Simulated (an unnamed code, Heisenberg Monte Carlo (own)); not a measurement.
## NiS in P6_3/mmc, not its usual structure: the spin model worked by hand

Task: from a short table of exchange couplings for NiS in P6_3/mmc, not its usual structure, derive the molecular field and what follows from it.

Main program and level: unnamed code; PBE with U = 6 eV on Ni d; plane-wave spin-polarised DFT, collinear, PAW, exchange couplings from one run's states; PAW set soft_1.

In doubt: warnings of the run leave room for a lower electronic state (unnamed code), so energies may not be the lowest and differences between runs may mislead.

## Step 1: The structure

It takes space group P6_3/mmc (No. 194, hexagonal). The conventional cell has a = 3.430 Å, b = 3.430 Å, c = 5.340 Å, α = 90.00°, β = 90.00°, γ = 120.00°. Ni has 6 S at 2.39 Å and 2 Ni at 2.67 Å nearest. S has 6 Ni at 2.39 Å nearest. Farther neighbours and most contacts between anions are not listed.

## Step 2: What the run gave

input.yaml reads:

```yaml
crystal:
  lattice:
    - [3.43, 0.0, 0.0]
    - [-1.715, 2.970467135, 0.0]
    - [0.0, 0.0, 5.34]
  atoms:
    - { symbol: Ni, position: [0.0, 0.0, 0.0], spin: 1.3 }
    - { symbol: Ni, position: [0.0, 0.0, 0.5], spin: -1.3 }
    - { symbol: S, position: [0.3333333333, 0.6666666667, 0.25] }
    - { symbol: S, position: [0.6666666667, 0.3333333333, 0.75] }
magnetization:
  spin_polarized: true
kpoints:
  mp_grid: { grid: [8, 8, 4] }
  band_path:
    path:
      - [0.0, 0.0, 0.0]
      - [0.5, 0.0, 0.0]
      - [0.3333333333, 0.3333333333, 0.0]
      - [0.0, 0.0, 0.0]
      - [0.0, 0.0, 0.5]
      - [0.5, 0.0, 0.5]
      - [0.3333333333, 0.3333333333, 0.5]
    npoints: 11
hamiltonian:
  xc: pbe
  hubbard:
    sites: [{ species: Ni, l: d, u_eff: 6.0, starting_ns: occupation_matrices }]
    projectors: ortho-atomic
  pseudopotentials: { kind: paw, paw: { folder: soft_1 } }
scf:
  occupations: { method: fermi_dirac, width: 0.05 }
  lower_state_search: "off"
output:
  write_bands: true
  eigenstates:
    nscf_kmesh: { grid: [12, 12, 6] }
    top_band: c48
    exchange_couplings: { magnetic: [{ species: Ni }] }
checkpoint:
  read: ground.run
```

Command:

```
$ dft run input.yaml --threads 4 --pin off --max-ram 8192MiB --backend cpu --events-out ev --progress --plain --runs-dir out
```

Numbers of over 12 decimals in the logs are rounded to 6 here.

Output:

```text
[...]
k-point 1 ↑: bands = [... 20 lower, 10.2457, 11.1870, 12.0933, 12.0933, 14.5079, 14.5079, 17.1127, 18.0589, ... 3 higher]
  k-point 2 ↑: bands = [... 20 lower, 9.9948, 9.9948, 12.4900, 12.4900, 14.4100, 14.4100, 18.0751, 18.2015, ... 3 higher]
  k-point 34 ↓: bands = [... 20 lower, 9.2247, 9.2619, 10.8620, 11.0710, 14.3988, 14.7191, 17.9229, 18.0089, ... 3 higher]
Occupation matrices written to <dir>
[key lines of the parts left out:]
SCF converged after 24 iterations
Magnetization: -0.0000 μB (24.0000 up, 24.0000 down)
Free energy (F): -13480.567987 eV
Fermi energy:    12.963702 eV
```

The job ended after 9.6 min (4 threads of Arm Neoverse V1, shared host; peak memory 1.8 GiB).

This run about the antiferromagnetic state, at constrained moments, gave the couplings below. The convention is E = −Σ J_ij e_i·e_j over ordered pairs of unit vectors, so every pair counts twice and J > 0 favours parallel moments. The Ni atoms that carry the moments see the same couplings, so one of them stands for all; s is +1 for neighbours whose moment is parallel in this state and −1 for opposed ones.

```
distance (Å)  neighbours z   s  J (meV)
        2.67             2  -1    -9.84
        3.43             6  +1     1.92
        4.35            12  -1    -5.46
        5.34             2  +1   -0.063
        5.94             6  +1  -0.0223
        6.35            12  +1    0.372
        6.51            12  -1   0.0463
        6.86             6  +1   -0.294
        7.36            12  -1  -0.0625
        7.99             6  +1     0.28
        7.99             6  +1    -1.42
        8.01             2  -1   -0.224
        8.69            12  +1    0.261
```

Shells beyond 8.69 Å are left out: from this cut on the running sum stays, over the next shells, within 2.5 % of the sum out to 10.5 Å, so closeness to the program's value is partly built in; the exercise shows the formula.

## Step 3: The molecular field

In mean field each spin sees h = 2 J₀ m along its own direction, with J₀ = Σ z s J (the 2 comes from counting each pair twice). For classical unit spins m = coth x − 1/x with x = h/k_BT, which is x/3 for small x, so order sets in at k_BT = 2 J₀/3.

| distance (Å) | z × s × J | term (meV) | running J₀ (meV) | 2 J₀/3k_B (K) |
| --- | --- | --- | --- | --- |
| 2.67 | 2 × (-1) × (-9.84) | 19.7 | 19.7 | 152 |
| 3.43 | 6 × (+1) × (1.92) | 11.5 | 31.2 | 241 |
| 4.35 | 12 × (-1) × (-5.46) | 65.5 | 96.7 | 748 |
| 5.34 | 2 × (+1) × (-0.063) | -0.126 | 96.6 | 747 |
| 5.94 | 6 × (+1) × (-0.0223) | -0.134 | 96.5 | 746 |
| 6.35 | 12 × (+1) × (0.372) | 4.46 | 101 | 781 |
| 6.51 | 12 × (-1) × (0.0463) | -0.556 | 100 | 777 |
| 6.86 | 6 × (+1) × (-0.294) | -1.76 | 98.6 | 763 |
| 7.36 | 12 × (-1) × (-0.0625) | 0.75 | 99.4 | 769 |
| 7.99 | 6 × (+1) × (0.28) | 1.68 | 101 | 782 |
| 7.99 | 6 × (+1) × (-1.42) | -8.52 | 92.5 | 716 |
| 8.01 | 2 × (-1) × (-0.224) | 0.448 | 93.0 | 719 |
| 8.69 | 12 × (+1) × (0.261) | 3.13 | 96.1 | 743 |

With k_B = 0.08617 meV/K: T = 2 × 96.09 / (3 × 0.08617) = 743 K. The program, summing all shells, gives 748 K.

## Step 4: A check against total energies

The energy of a collinear order is −Σ z s J a spin, with the signs s of that order. Summed by program over every pair out to 10.5 Å, against the free energies of self-consistent runs at a smearing of 0.05 eV (meV a magnetic atom, above «antiferro +−»; q in fractions of the reciprocal vectors of the smallest cell):

| typed order | from the couplings | self-consistent | largest moment (μB) |
| --- | --- | --- | --- |
| antiferro q=(0,0,1/2) +−+− | 87.6 | 106 | 1.39 |
| antiferro q=(0,1/2,0) +−−+ | 98.9 | 125 | 1.41 |
| antiferro q=(0,1/2,0) +−+− | 97.0 | 126 | 1.36 |
| ferro ++ | 173 | 289 | 1.45 |

## Step 5: Outcome

```json
{
 "J₀ from the table": "96.1 meV",
 "mean-field temperature by hand": "743 K",
 "mean-field temperature of the program": "748 K"
}
```

What this shows: The table gives J₀ = 96.1 meV and a mean-field temperature of 743 K, 0.58 % from the program's value. Summed by distance, the neighbours at 4.35 Å support the order most, with 65.5 meV. The negative terms, 5 of 13, work against the order and lower J₀ by 11.1 meV together. The couplings miss the energies of the other orders by up to 40 %; leaving out the last 1 Å of pairs moves the sums by up to 0.361 meV. Fluctuations lower the estimate: 606 K by Tyablikov, 583 K by Monte Carlo (own code), smoothed heat-capacity peak and 645 K by its susceptibility peak, against 748 K in mean field.

**Limits.** This exercise is set only for crystals whose listed pairs give the program's mean-field value within 4 %, so that agreement is no test of the method. Temperatures are for classical spins of fixed length. The cell is a database entry; whether it is the phase that this substance takes at low temperature was not checked, so the results belong to this structure alone. The program's own search for lower states was off in the run that this rests on.

[Logs and program files are shortened in this print: banners, set-up blocks, solver, clock and traceback lines can be left out without a mark of their own.]

[Logs are printed without paths, hosts, clocks, repeated set-up lines and the standing remarks that a program may print on its own settings, such as how far it seeks lower states.]

[Hosts, paths, dates, database ids (printed as entryN), source tags and the programs' standing remarks are cut or masked in the printed files.]

[Where a cell is said to come from a database of computed structures, the database is the Materials Project.]
